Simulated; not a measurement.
# MgO (Fm-3m): H_O, q = +1

Wanted: the geometry of H_O at charge +1 in MgO (Fm-3m), and the states that it brings. We take a cell of 54 host atoms with 1 O taken out and 1 H put in.

Program: an electronic-structure code. Level of theory: plane-wave PAW DFT, r2SCAN; relaxation and single points of a defect supercell at fixed charge in a uniform background. Results are calculated unless marked as measured.

### Step 1. Starting point

The cell holds 54 atoms: 27 Mg, 26 O and 1 H. Its edges and angles: a = 8.925 Å, b = 8.925 Å, c = 8.925 Å, α = 60.0°, β = 60.0°, γ = 60.0°. It derives from MgO (space group Fm-3m). Nearest the centre at fractional (0.500, 0.500, 0.500): H28 at 0.00 Å, Mg51 at 2.10 Å, Mg47 at 2.10 Å, Mg35 at 2.10 Å, Mg45 at 2.10 Å, Mg29 at 2.10 Å, Mg33 at 2.10 Å, O30 at 2.98 Å. The cell carries charge +1.

As a file:

```xyz
54
Lattice="0.0000 6.3112 6.3112 6.3112 0.0000 6.3112 6.3112 6.3112 0.0000" Properties=species:S:1:pos:R:3 pbc="T T T"
Mg    0.0000    0.0000    0.0000
O     2.1037    2.1037    2.1037
Mg    2.1037    2.1037    0.0000
O     4.2075    4.2075    2.1037
Mg    4.2075    4.2075    0.0000
O     6.3112    6.3112    2.1037
Mg    2.1037    0.0000    2.1037
O     4.2075    2.1037    4.2075
Mg    4.2075    2.1037    2.1037
O     6.3112    4.2075    4.2075
Mg    6.3112    4.2075    2.1037
O     8.4150    6.3112    4.2075
Mg    4.2075    0.0000    4.2075
O     6.3112    2.1037    6.3112
Mg    6.3112    2.1037    4.2075
O     8.4150    4.2075    6.3112
Mg    8.4150    4.2075    4.2075
O    10.5187    6.3112    6.3112
Mg    0.0000    2.1037    2.1037
O     2.1037    4.2075    4.2075
Mg    2.1037    4.2075    2.1037
O     4.2075    6.3112    4.2075
Mg    4.2075    6.3112    2.1037
O     6.3112    8.4150    4.2075
Mg    2.1037    2.1037    4.2075
O     4.2075    4.2075    6.3112
Mg    4.2075    4.2075    4.2075
H     6.3112    6.3112    6.3112
Mg    6.3112    6.3112    4.2075
O     8.4150    8.4150    6.3112
Mg    4.2075    2.1037    6.3112
O     6.3112    4.2075    8.4150
Mg    6.3112    4.2075    6.3112
O     8.4150    6.3112    8.4150
Mg    8.4150    6.3112    6.3112
O    10.5187    8.4150    8.4150
Mg    0.0000    4.2075    4.2075
O     2.1037    6.3112    6.3112
Mg    2.1037    6.3112    4.2075
O     4.2075    8.4150    6.3112
Mg    4.2075    8.4150    4.2075
O     6.3112   10.5187    6.3112
Mg    2.1037    4.2075    6.3112
O     4.2075    6.3112    8.4150
Mg    4.2075    6.3112    6.3112
O     6.3112    8.4150    8.4150
Mg    6.3112    8.4150    6.3112
O     8.4150   10.5187    8.4150
Mg    4.2075    4.2075    8.4150
O     6.3112    6.3112   10.5187
Mg    6.3112    6.3112    8.4150
O     8.4150    8.4150   10.5187
Mg    8.4150    8.4150    8.4150
O    10.5187   10.5187   10.5187
```

The host's dielectric constants go in as inputs: 3.24 for the electrons alone, 10.37 with the ions, from a response run on this crystal (DFPT, PBEsol) at that run's own cell.

The cell's shortest repeat is 8.9 Å.

### Step 2. Relaxing the atoms, r2SCAN

Each atom starts 0.05 Å or so off its site in a random direction: a symmetric start keeps its symmetry, and would miss off-centre moves and Jahn–Teller distortions. Forces are taken at one point at (¼, ¼, ¼). The cell holds 1 electron fewer than the neutral one, with a uniform background that keeps it neutral on the whole.

qp1.relax/input.yaml reads:

```yaml
crystal:
  lattice:
    - [0.0, 2.10374764, 2.10374764]
    - [2.10374764, 0.0, 2.10374764]
    - [2.10374764, 2.10374764, 0.0]
  atoms:
    - { symbol: Mg, position: [0.0, 0.0, 0.0] }
    - { symbol: O, position: [0.5, 0.5, 0.5] }
  supercell: [3, 3, 3]
  defects: [{ substitution: { at: 27, symbol: H } }]
total_charge: 1
basis:
  ecutwfc: 500
  xc_grid: 2
hamiltonian:
  xc: r2scan
  pseudopotentials: { kind: paw, paw: { folder: soft_1 } }
kpoints:
  mp_grid: { grid: [1, 1, 1], shift: [0.25, 0.25, 0.25] }
scf:
  occupations: { method: fixed }
  max_iter: 60
output:
  forces: true
  charged_corrections: { epsilon: 3.24, static_epsilon: 10.37 }
relax:
  f_tol: 0.02
  max_steps: 80
  random_displacement: { amplitude: 0.05, seed: 9510 }
checkpoint:
  write: "../qp1.relax.run"
  compress: false
  write_wavefunctions: true
  write_every: 100000
```

Run with:

```bash
> dft run input.yaml --threads 4 --pin off --max-ram 7536MiB --backend cpu --events-out ev --progress --plain --runs-dir out
```

Numbers of over 12 decimals in the logs are rounded to 6 here.

Log:

```text
[... repeated set-up lines and file paths are left out, and long positions are rounded to six places ...]
Engine: dft, aarch64-unknown-linux-gnu
Pseudopotentials: kind: paw
Pseudopotential: Mg, paw, valence charge 10, recommended cutoff 500 eV (meta_gga), soft_1/Mg.paw
Pseudopotential: O, paw, valence charge 6, recommended cutoff 500 eV (meta_gga), soft_1/O.paw
Pseudopotential: H, paw, valence charge 1, recommended cutoff 500 eV (meta_gga), soft_1/H.paw
Functional definition: r2SCAN
  parameter k0 = 0.174
  parameter k1 = 0.065
  parameter a1 = 4.9479
  exchange = r2scan_x(k0 = k0, k1 = k1, a1 = a1)
  correlation = r2scan_c
Crystal: 54 atoms, lattice volume = 502.776 Å³
Basis set: ecut = 500 eV, 12675 PW (Γ), exchange–correlation on 144×144×144 points (8 copies of the dense FFT grid, shifted against one another)
Bands: 267, of which v1, the nominal top of the filled ones, is band 213 counted from 1 (212 counted from 0)
Symmetry: 1 space group operations
k-points: 1
Non-local potential: Mg, projectors of the file, l = 0: 3, l = 1: 2, l = 2: 1
Non-local potential: O, projectors of the file, l = 0: 2, l = 1: 2, l = 2: 1
Non-local potential: H, projectors of the file, l = 0: 2, l = 1: 1
PAW form: soft (Blöchl's): semilocal exchange-correlation on the pseudo side does not see the compensation charge
PAW frozen core: Mg, regenerated for the run's functional (the file was generated under x = pbe(κ = 0.804, μ = 0.219515), c = pbe(β = 0.066725))
PAW frozen core: O, regenerated for the run's functional (the file was generated under x = pbe(κ = 0.804, μ = 0.219515), c = pbe(β = 0.066725))
PAW one-centre angular grid: Mg, 302 points (default); XC on 224 Gauss nodes
PAW one-centre angular grid: O, 302 points (default); XC on 160 Gauss nodes
PAW one-centre angular grid: H, 302 points (default); XC on 160 Gauss nodes
Initial density: superposition of atomic densities (chi_scale 0.1, normalization cell, long waves kept (reshape's long-wave potential 0.34 eV rms))
Initial wavefunctions: pseudopotential atomic-orbital guess
Functional: x = r2scan, c = r2scan; τ floored in thin density (d = 2e-4 eV/Å³)
SCF iter   1: F=—  HF=-66897.053721 eV  |F-HF|=—  |Δ(HF+E_count)|=         —  Δρ=8.45e-2  dr2=1.92e1  dr2_τ=1.72e0  ethr=3.10e-3  ⟨swp⟩=5.0  Hψ=765  notcnv=0  defer=50
preconditioner: auto → Resta (q_TF=auto, 2.654 Å⁻¹)  ε∞=3.0  [insulator: Δε(μ)=5.018 eV  Ē_g=16.861 eV  n_scr=168 (ndim 8)  ℏωp=24.0 eV  f_vac=0.000  ε∞_Penn≈3.0]
SCF iter   2: F=—  HF=-66903.430865 eV  |F-HF|=—  |Δ(HF+E_count)|=    6.38e0  Δρ=4.27e-2  dr2=5.68e0  dr2_τ=2.55e-1  ethr=3.10e-3  ⟨swp⟩=2.0  Hψ=474  notcnv=0  defer=50
SCF iter   3: F=—  HF=-66907.284940 eV  |F-HF|=—  |Δ(HF+E_count)|=    3.85e0  Δρ=9.88e-3  dr2=2.65e-1  dr2_τ=3.55e-2  ethr=1.33e-3  ⟨swp⟩=2.0  Hψ=407  notcnv=0  defer=50
SCF iter   4: F=—  HF=-66907.496582 eV  |F-HF|=—  |Δ(HF+E_count)|=   2.12e-1  Δρ=3.64e-3  dr2=5.51e-2  dr2_τ=6.91e-3  ethr=6.23e-5  ⟨swp⟩=2.0  Hψ=388  notcnv=0  defer=51
SCF iter   5: F=—  HF=-66907.491397 eV  |F-HF|=—  |Δ(HF+E_count)|=   5.18e-3  Δρ=8.49e-4  dr2=1.81e-3  dr2_τ=1.68e-4  ethr=1.29e-5  ⟨swp⟩=3.0  Hψ=325  notcnv=0  defer=52
SCF iter   6: F=—  HF=-66907.495024 eV  |F-HF|=—  |Δ(HF+E_count)|=   3.63e-3  Δρ=2.53e-4  dr2=2.13e-4  dr2_τ=2.71e-5  ethr=4.26e-7  ⟨swp⟩=2.0  Hψ=324  notcnv=0  defer=52
SCF iter   7: F=-66907.495034 eV  HF=-66907.495026 eV  |F-HF|=7.85e-6  |Δ(HF+E_count)|=   1.61e-6  Δρ=5.79e-5  dr2=8.29e-6  dr2_τ=1.19e-6  ethr=2.35e-9  ⟨swp⟩=3.0  Hψ=904  notcnv=0
SCF 1 converged in 7 iterations: F = -66907.495034 eV  dr2 = 8.29e-6
  greatest PAW one-centre occupation: 1.000 electrons in one spin orbital (limit 2), on the Mg atom at site 8 (counted from 0), in its partial waves of l = 0
relax step   1: F+E_penalty+E_count = -66907.49503381 eV  Δ(F+E_penalty+E_count) = +0.000e0 eV  max|allowed force component| = 2.121e0 eV/Å  Δτ_max = 0.0000 Å  (7 SCF iters, dr2 threshold 1.00e-5 eV, accepted)
[... the SCF cycles and remarks between the steps are left out from here to the last step ...]
relax step   2: F+E_penalty+E_count = -66908.69273051 eV  Δ(F+E_penalty+E_count) = -1.198e0 eV  max|allowed force component| = 6.158e-1 eV/Å  Δτ_max = 0.1123 Å  (6 SCF iters, dr2 threshold 1.00e-4 eV, accepted)
relax step   3: F+E_penalty+E_count = -66909.03464092 eV  Δ(F+E_penalty+E_count) = -3.419e-1 eV  max|allowed force component| = 3.480e-2 eV/Å  Δτ_max = 0.0675 Å  (6 SCF iters, dr2 threshold 2.37e-5 eV, accepted)
SCF iter   1: F=—  HF=-66909.034508 eV  |F-HF|=—  |Δ(HF+E_count)|=         —  Δρ=3.15e-4  dr2=2.46e-4  dr2_τ=1.31e-3  ethr=6.95e-7  ⟨swp⟩=5.0  Hψ=550  notcnv=0  defer=52
SCF iter   2: F=—  HF=-66909.034537 eV  |F-HF|=—  |Δ(HF+E_count)|=   2.91e-5  Δρ=1.73e-4  dr2=7.66e-5  dr2_τ=6.25e-6  ethr=5.78e-8  ⟨swp⟩=2.0  Hψ=441  notcnv=0  defer=52
SCF iter   3: F=—  HF=-66909.035156 eV  |F-HF|=—  |Δ(HF+E_count)|=   6.19e-4  Δρ=2.60e-5  dr2=1.77e-6  dr2_τ=4.43e-7  ethr=1.80e-8  ⟨swp⟩=2.0  Hψ=430  notcnv=0  defer=50
SCF iter   4: F=—  HF=-66909.035157 eV  |F-HF|=—  |Δ(HF+E_count)|=   6.74e-7  Δρ=1.11e-5  dr2=2.72e-7  dr2_τ=3.16e-8  ethr=4.15e-10  ⟨swp⟩=2.0  Hψ=322  notcnv=0  defer=50
SCF iter   5: F=-66909.035157 eV  HF=-66909.035157 eV  |F-HF|=1.30e-8  |Δ(HF+E_count)|=   1.98e-7  Δρ=4.22e-6  dr2=5.66e-8  dr2_τ=7.32e-9  ethr=2.35e-11  ⟨swp⟩=4.0  Hψ=800  notcnv=0
SCF 4 converged in 5 iterations: F = -66909.035157 eV  dr2 = 5.66e-8
relax step   4: F+E_penalty+E_count = -66909.03515677 eV  Δ(F+E_penalty+E_count) = -5.158e-4 eV  max|allowed force component| = 3.686e-3 eV/Å  Δτ_max = 0.0030 Å  (5 SCF iters, accepted)
NSCF: frozen V_eff on 1 k-points
the band table was solved once a step of the walk had ended and its energy, with any forces and stress, was formed, with the checks that follow a solve (1126 applications of the Hamiltonian). They found nothing against the state; [...]
iter 1 solved again at ethr=1.33e-11 eV; its pass at ethr=3.10e-3 eV (dr2=5.66e-8 eV) is discarded
SCF iter   1: F=—  HF=-66909.035157 eV  |F-HF|=—  |Δ(HF+E_count)|=         —  Δρ=4.22e-6  dr2=5.65e-8  dr2_τ=7.31e-9  ethr=1.33e-11  ⟨swp⟩=1.0  Hψ=745  notcnv=0
SCF iter   2: F=-66909.035157 eV  HF=-66909.035157 eV  |F-HF|=7.06e-9  |Δ(HF+E_count)|=   2.55e-9  Δρ=1.62e-6  dr2=8.43e-9  dr2_τ=1.34e-9  ethr=1.33e-11  ⟨swp⟩=3.0  Hψ=589  notcnv=0
SCF 5 converged in 2 iterations: F = -66909.035157 eV  dr2 = 8.43e-9
NSCF: frozen V_eff on 1 k-points
the band table was solved once a step of the walk had ended and its energy, with any forces and stress, was formed, with the checks that follow a solve (784 applications of the Hamiltonian). They found nothing against the state; [...]
SCF converged after 2 iterations
Free energy (F): -66909.035157 eV
Harris-Foulkes:  -66909.035157 eV  (|F-HF|=7.06e-9)
Internal energy: -66909.035157 eV  (E = F + TS)
E sigma→0 (E₀):  -66909.035157 eV
Fermi energy:    7.513400 eV
--- Per-component energies (eV) ---
  E_band       = -8485.614553
  E_kinetic    = 6432.635419
  E_local      = -46075.627910  (includes V_loc(G=0)·N_el)
  E_nonlocal   = 6607.399964
  E_hartree    = 15393.844508
  E_xc         = -2592.830360
  E_vxc        = -3734.456690  (∫ρ·V_xc dr)
  E_paw        = -12504.811998  (= ΣΔE_a)
  E_vpaw       = -2741.460816  (= ΣTr[D̂ρ^β])
  E_aug_tail   = 0.007302  (compensation charges beyond the density's cutoff)
  E_vtau       = 238.199661  (kinetic-family band-sum trace: ∫τ·v_τ [+ j·A + Jᵃ·Aᵃ] dr)
  E_ewald      = -34168.113994
  E_core_change = -1.538087  (= ΣΔE_core)
  E_smearing   = -0.000000  (= −TS)
  E_closure    = -0.000000  (closes the sum)
  E_deformation_potential = 18.203401  (in the stress; not in F)
  Σ components = -66909.035157   (vs F -66909.035157, Δ=0.00e0)
--- Forces (eV/Å), atoms counted from 1 ---
  atom   1  Mg    -0.00115152     0.00042297    -0.00033496
  atom   2  O      0.00177043     0.00129668     0.00061079
  [... 9 atoms left out ...]
  atom  12  O      0.00004990     0.00070167    -0.00041098
  [... 15 atoms left out ...]
  atom  28  H      0.00046045     0.00061677     0.00019910
  atom  29  Mg    -0.00093758    -0.00015668    -0.00013359
  atom  30  O      0.00152028     0.00126536    -0.00219427
  [... 1 atom left out ...]
  atom  32  O     -0.00043767     0.00135883    -0.00061706
  atom  33  Mg    -0.00167588    -0.00091531    -0.00061791
  [... 1 atom left out ...]
  atom  35  Mg     0.00169962     0.00252672     0.00091625
  [... 9 atoms left out ...]
  atom  45  Mg    -0.00036049    -0.00101093    -0.00046135
  [... 1 atom left out ...]
  atom  47  Mg     0.00177980     0.00049657     0.00036870
  [... 3 atoms left out ...]
  atom  51  Mg     0.00102751     0.00101852     0.00195233
  [... 3 atoms left out ...]
  max |Σ_I F_I| component: 1.21e-2 eV/Å
--- Charged-cell corrections in eV (Makov–Payne, q = +1.000 e, ε = 10.370) ---
  F (periodic)     = -66909.035157  (uncorrected; the corrections below are reported, never added to it)
  E_corr1          = +0.252188  (monopole, q²α_M/2εL)
  F Makov-Payne    = -66908.782969  (F + E_corr1; no measured alignment; for a localised charge, not one spread in a band: unchecked)
  no potential alignment in this run, which stands beside a crystal: run the host's input off dft write-host-input, and read the two finished runs by dft place-levels (neither reads a slab, a wire or a sheet, whose cell leaves a vacuum)
--- Band table (eV) ---
  k-point 0: bands = ["-67.5047", "-67.5034", "-67.5032", "-67.5031", [... 259 left out ...] "21.0866", "21.1990", "21.1992", "21.3087"]
--- Relaxed structure (4 steps of the walk, 4 accepted, 0 SCFs on fresh bases) ---
  F+E_penalty+E_count = -66909.03515677 eV   max|allowed force component| = 3.686e-3 eV/Å
  atoms:
    - { symbol: Mg, position: [-2.5635673731807995e-5, 8.097642653864938e-5, 0.000305] }
    - { symbol: O, position: [0.166465, 0.166560, 0.166735] }
    [... 9 atoms left out ...]
    - { symbol: O, position: [0.169763, 0.500090, 0.830484] }
    [... 15 atoms left out ...]
    - { symbol: H, position: [0.499971, 0.500093, 0.500250] }
    - { symbol: Mg, position: [0.325769, 0.325878, 0.674308] }
    - { symbol: O, position: [0.500029, 0.500113, 0.830470] }
    [... 1 atom left out ...]
    - { symbol: O, position: [0.499964, 0.830330, 0.170051] }
    - { symbol: Mg, position: [0.325757, 0.674130, 0.326084] }
    [... 1 atom left out ...]
    - { symbol: Mg, position: [0.325939, 0.674300, 0.674458] }
    [... 9 atoms left out ...]
    - { symbol: Mg, position: [0.674028, 0.325859, 0.326075] }
    [... 1 atom left out ...]
    - { symbol: Mg, position: [0.674209, 0.326037, 0.674474] }
    [... 3 atoms left out ...]
    - { symbol: Mg, position: [0.674173, 0.674271, 0.326256] }
    [... 3 atoms left out ...]
```

Run time: 52 s. Hardware: 4 threads of Arm Neoverse V1, shared host; peak memory 1.4 GiB; 3.3 min of CPU time.

The steps of the relaxation:

```tsv
step	energy less that of the first step (eV)	largest force component (eV/Å)
1	0.0000	2.1209
2	-1.1977	0.6158
3	-1.5396	0.0348
4	-1.5401	0.0037
```

The atoms that moved most (Å, from the sites as typed, ahead of the random displacement, the mean shift of all atoms taken out):

```tsv
atom	dx	dy	dz	length
Mg45	-0.095	-0.001	-0.001	0.095
Mg33	-0.001	-0.095	-0.001	0.095
Mg47	0.001	0.095	0.001	0.095
Mg29	-0.001	-0.001	-0.095	0.095
Mg35	0.095	0.001	0.001	0.095
Mg51	0.001	0.001	0.095	0.095
O12	-0.020	0.000	0.020	0.028
O24	0.000	-0.020	0.020	0.028
```

The largest force component ends at 0.0037 eV/Å, within the tolerance of 0.02 eV/Å. The energy fell by 1.54 eV, counted from the randomly displaced start.

Neighbours of H28 at the end:

```tsv
atom	distance (Å)
Mg51	2.199
Mg33	2.199
Mg45	2.199
Mg35	2.199
Mg29	2.199
Mg47	2.199
O26	2.947
O32	2.947
O12	2.947
O44	2.947
O22	2.947
O16	2.947
O24	2.948
O10	2.948
O40	2.948
O34	2.948
```

[end of part 1 of 2]

[Logs are printed without paths, hosts, clocks, repeated set-up lines and the standing remarks that a program may print on its own settings, such as how far it seeks lower states.]

[Hosts, paths, dates, database ids (printed as entryN), source tags and the programs' standing remarks are cut or masked in the printed files.]

[A defect's name tells the site on which it was built; relaxed atoms can leave that site.]

[For some hosts the program warned that the k-mesh of the response run may be too coarse for force constants and the static dielectric constant; such warnings are not shown here.]
